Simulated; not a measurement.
**SnSe (Fm-3m): phonon inputs changed**

Aim: a phonon run on SnSe (Fm-3m) at the usual settings, then tests of other inputs against it.

Main program and level: unnamed code; DFT LDA, scalar-relativistic, plane waves, norm-conserving pseudopotentials.

This is a report of a sequence of runs, with most program output left out.

In doubt: the program warns that the response may not be converged on this k-mesh (steps 2, 5), which bears on the force constants and all frequencies.

## 1. The structure

Symmetry: Fm-3m, No. 225, cubic system. Conventional cell: a = 5.898 Å, b = 5.898 Å, c = 5.898 Å, α = 90.00°, β = 90.00°, γ = 90.00°. Sn has 6 Se at 2.95 Å nearest. Nearest to Se lie 6 Sn at 2.95 Å. Farther neighbours and most contacts between anions are not listed.

## 2. Linear response at the zone centre

The cell comes from relaxations at this level that are not shown. The zone centre comes first: it holds the modes that light can see, as far as symmetry allows. The response to a homogeneous field gives the Born charges and the dielectric tensor.

input.yaml

```yaml
crystal:
  lattice:
    - [0.0, 2.9489335389, 2.9489335389]
    - [2.9489335389, 0.0, 2.9489335389]
    - [2.9489335389, 2.9489335389, 0.0]
  atoms:
    - { symbol: Sn, position: [0.0, 0.0, 0.0] }
    - { symbol: Se, position: [0.5, 0.5, 0.5] }
kpoints:
  mp_grid: { grid: [12, 12, 12] }
hamiltonian:
  xc: lda
  pseudopotentials: { kind: nc }
scf:
  occupations: { method: fixed }
output:
  eigenvalues: true
phonons:
  method: dfpt
  dielectric: true
  rigid_motions: translations
```

Command:

```
$ dft run input.yaml --threads 4 --pin off --max-ram 7168MiB --backend cpu --events-out ev --progress --plain --runs-dir out
```

Elapsed: 2.3 min, on 4 threads of Arm Neoverse V2, shared host; peak memory 2.8 GiB; 9.2 min of CPU time.

This step gave:

| Quantity | Value |
| --- | --- |
| gap on the k-mesh | 0.3173 eV |
| volume per atom | 25.64 Å³ |
| sum-rule residual before enforcement | 4.18e-5 eV/Å² |
| miss of the charge sum rule | 0.005882 e |
| estimated error of the dielectric tensor | 7825 |
| estimated error of the Born charges | 337.1 e |
| point group | m-3m |
| highest optical mode at the zone centre (no LO-TO term) | 44.07 cm⁻¹ |
| lowest optical zone-centre mode | 44.07 cm⁻¹ |
| mean high-frequency dielectric constant | 148.4 |
| largest Born charge (third of the trace) | 6.349 e |
| mean static dielectric constant | 568.3 |
| top of the zone-centre spectrum with the field | 86.24 cm⁻¹ |

Without the LO-TO term. Patterns of degenerate modes are one choice out of their space. The modes at Γ (shares of kinetic energy by element, %):

| mode | frequency (cm⁻¹) | symmetry | Sn % | Se % |
| --- | --- | --- | --- | --- |
| 1 | 0.0 | acoustic | 60 | 40 |
| 2 | 0.0 | acoustic | 60 | 40 |
| 3 | 0.0 | acoustic | 60 | 40 |
| 4 | 44.1 | T1u | 40 | 60 |
| 5 | 44.1 | T1u | 40 | 60 |
| 6 | 44.1 | T1u | 40 | 60 |

Displacements in mode 6 (44.1 cm⁻¹), the largest set to 1:
```
Sn1  0.00  0.00 -0.67
Se2  0.00  0.00  1.00
```

Before it was imposed, the acoustic sum rule was missed by 4.2e-5 eV/Å² and the charge sum rule by 0.0059 e. Small misses are needed for a sound result but don't prove that mesh and cutoff are converged. The lowest optical mode is real, 44.1 cm⁻¹.

The log warns of the k mesh: “the force constants stand on the 12×12×12 k-mesh, whose period is 3.61 times the interband length at k = (0.0000, 0.0833, -0.4167), direct gap 0.325 eV, under 14: take them and everything formed from them as unconverged”.

## 3. Phonons on a q mesh

Stability and thermal properties need the whole zone. Linear response on a 2×2×2 q mesh gives force constants as far as a supercell of that size would, and the tensors from the zone-centre run are typed in so that the long-range dipole term is interpolated apart.

input.yaml, the sections that differ from step 2:

```yaml
phonons:
  method: dfpt
  qmesh: [2, 2, 2]
  temperatures: { t_max: 1000, t_step: 50 }
  qpath:
    path:
      - [[0.0, 0.0, 0.0], [0.5, 0.0, 0.5], [0.625, 0.25, 0.625]]
      - [[0.375, 0.375, 0.75], [0.0, 0.0, 0.0], [0.5, 0.5, 0.5], [0.5, 0.25, 0.75], [0.5, 0.0, 0.5]]
    npoints: 10
  non_analytic_term:
    high_frequency_dielectric_tensor: [[148.387, 0.0, 0.0], [0.0, 148.387, 0.0], [0.0, 0.0, 148.387]]
    born_effective_charges:
      - { species: Sn, tensor: [[6.3487, 0.0, 0.0], [0.0, 6.3487, 0.0], [0.0, 0.0, 6.3487]] }
      - { species: Se, tensor: [[-6.3487, 0.0, 0.0], [0.0, -6.3487, 0.0], [0.0, 0.0, -6.3487]] }
    source: "zone-centre run at this cell"
# crystal, kpoints, hamiltonian, scf, output: as in step 2
```

Run time: 2.2 min. Hardware: 4 threads; peak memory 3.5 GiB.

Numbers from this step:

```
sum-rule residual before enforcement                    : 2.16e-4 eV/Å²
lowest frequency on the path                            : 0 cm⁻¹
highest frequency on the path or at a solved wavevector : 143.5 cm⁻¹
mean frequency                                          : 92.9 cm⁻¹
Debye temperature (second moment)                       : 178 K
logarithmic mean frequency                              : 89.7 cm⁻¹
highest optical mode at the zone centre (no LO-TO term) : 44.08 cm⁻¹
lowest optical zone-centre mode                         : 44.08 cm⁻¹
lowest mode on the q mesh (acoustic modes at Γ apart)   : 44.08 cm⁻¹
zero-point energy per atom                              : 17.28 meV
heat capacity at 300 K                                  : 24.51 J/(mol atoms K)
vibrational entropy at 300 K                            : 46.21 J/(mol atoms K)
```

Frequencies (cm⁻¹) solved at each irreducible wavevector; negative means imaginary. Frequencies by wavevector, by row:

| q in reciprocal lattice units | star | mode 1 | mode 2 | mode 3 | mode 4 | mode 5 | mode 6 |
| --- | --- | --- | --- | --- | --- | --- | --- |
| 0 0 0 | 1 | 0 | 0 | 0 | 44.1 | 44.1 | 44.1 |
| 0 0 -0.5 | 4 | 78.1 | 78.1 | 130.5 | 130.5 | 137.5 | 143.5 |
| 0 -0.5 -0.5 | 3 | 48.2 | 48.2 | 65.8 | 76.7 | 76.7 | 89.7 |

Symmetry leaves 3 wavevectors to solve. The lowest mode among them, the acoustic zeros apart, lies at Γ and is real, 44.1 cm⁻¹.

## 4. Test: looser force threshold

The change under test: looser force threshold. Small displacements give small forces, which a loose threshold can swamp. Against the base run the input also has finite displacements, to which this key belongs, in place of linear response, in the unit cell, no typed dielectric and Born tensors and a cap on SCF iterations.

input.yaml, the sections that differ from step 3:

```yaml
scf:
  occupations: { method: fixed }
  max_iter: 100
phonons:
  method: fd
  supercell: [1, 1, 1]
  dr2_threshold: 0.0001
  amplitude: 0.002
# crystal, kpoints, hamiltonian, output: as in step 3
```

Run time: 14 s. Hardware: 4 threads; peak memory 0.79 GiB.

The run finished. A setting was moved off its sound value on purpose, so it serves as a test and not as the result.

The fault put into the input: a force threshold too loose for the displacement.

## 5. Test: a typed displacement of 0.03 Å

The change under test: a typed displacement of 0.03 Å. A short step drowns in force noise and a long one picks up anharmonic terms. Against the base run the input also has finite displacements, to which this key belongs, in place of linear response, in a 2×2×2 supercell and no typed dielectric and Born tensors.

input.yaml, the sections that differ from step 4:

```yaml
scf:
  occupations: { method: fixed }
phonons:
  method: fd
  supercell: [2, 2, 2]
  temperatures: { t_max: 1000, t_step: 50 }
  qpath:
    path:
      - [[0.0, 0.0, 0.0], [0.5, 0.0, 0.5], [0.625, 0.25, 0.625]]
      - [[0.375, 0.375, 0.75], [0.0, 0.0, 0.0], [0.5, 0.5, 0.5], [0.5, 0.25, 0.75], [0.5, 0.0, 0.5]]
    npoints: 10
  amplitude: 0.03
# crystal, kpoints, hamiltonian, output: as in step 4
```

It took 20 min on 4 threads; peak memory 5.4 GiB; 79 min of CPU time.

Numbers from this step:

- atoms in the supercell: 16
- sum-rule residual before enforcement: 2.27e-4 eV/Å²
- miss of the charge sum rule: 7.14e-7 e
- mean frequency: 92.6 cm⁻¹
- Debye temperature (second moment): 177 K
- logarithmic mean frequency: 89.4 cm⁻¹
- highest optical mode at the zone centre (no LO-TO term): 44.12 cm⁻¹
- lowest optical zone-centre mode: 44.12 cm⁻¹
- mean high-frequency dielectric constant: 7498
- largest Born charge (third of the trace): -28.03 e
- top of the zone-centre spectrum with the field: 63.77 cm⁻¹
- zero-point energy per atom: 17.22 meV
- vibrational entropy at 300 K: 46.28 J/(mol atoms K)

Without the LO-TO term. Patterns of degenerate modes are one choice out of their space. The modes at Γ (shares of kinetic energy by element, %):

(Unchanged from step 2.)

With finite displacements and a typed displacement of 0.03 Å in place of linear response, the modes at Γ move by less than 0.1 cm⁻¹. The program judged the typed step too long and went on with 0.0075 Å, as its log says.

## 6. Outcome

| Item | Value |
| --- | --- |
| highest optical mode at the zone centre (no LO-TO term), base | 44.1 cm⁻¹ |
| lowest optical zone-centre mode, base | 44.1 cm⁻¹ |
| highest optical mode at the zone centre (no LO-TO term), a typed displacement of 0.03 Å | 44.1 cm⁻¹ |
| lowest optical zone-centre mode, a typed displacement of 0.03 Å | 44.1 cm⁻¹ |

What this shows: Of the tests that ran, the largest move (5.7 cm⁻¹) comes with looser force threshold. With finite displacements and looser force threshold in place of linear response, the modes at Γ move by up to 5.7 cm⁻¹, and the result is not to be trusted. With finite displacements and a typed displacement of 0.03 Å in place of linear response, the modes at Γ move by less than 0.1 cm⁻¹. The program judged the typed step too long and went on with 0.0075 Å, as its log says. With the field response the log warns that the k mesh is coarse for the force constants too, so the frequencies may not be converged. The q mesh stands for a supercell only 8.3 Å across, so branches between the solved wavevectors are rough. In at least one run the field response is not settled by the k meshes in reach, so its dielectric tensor, Born charges and longitudinal modes are rough. Spin-orbit coupling is left out, which can matter for the heavy elements here. These are harmonic frequencies at zero temperature: anharmonic shifts, linewidths and thermal expansion are left out.

[Logs are printed without paths, hosts, clocks, repeated set-up lines and the standing remarks that a program may print on its own settings, such as how far it seeks lower states.]

[Hosts, paths, dates, database ids (printed as entryN), source tags and the programs' standing remarks are cut or masked in the printed files.]
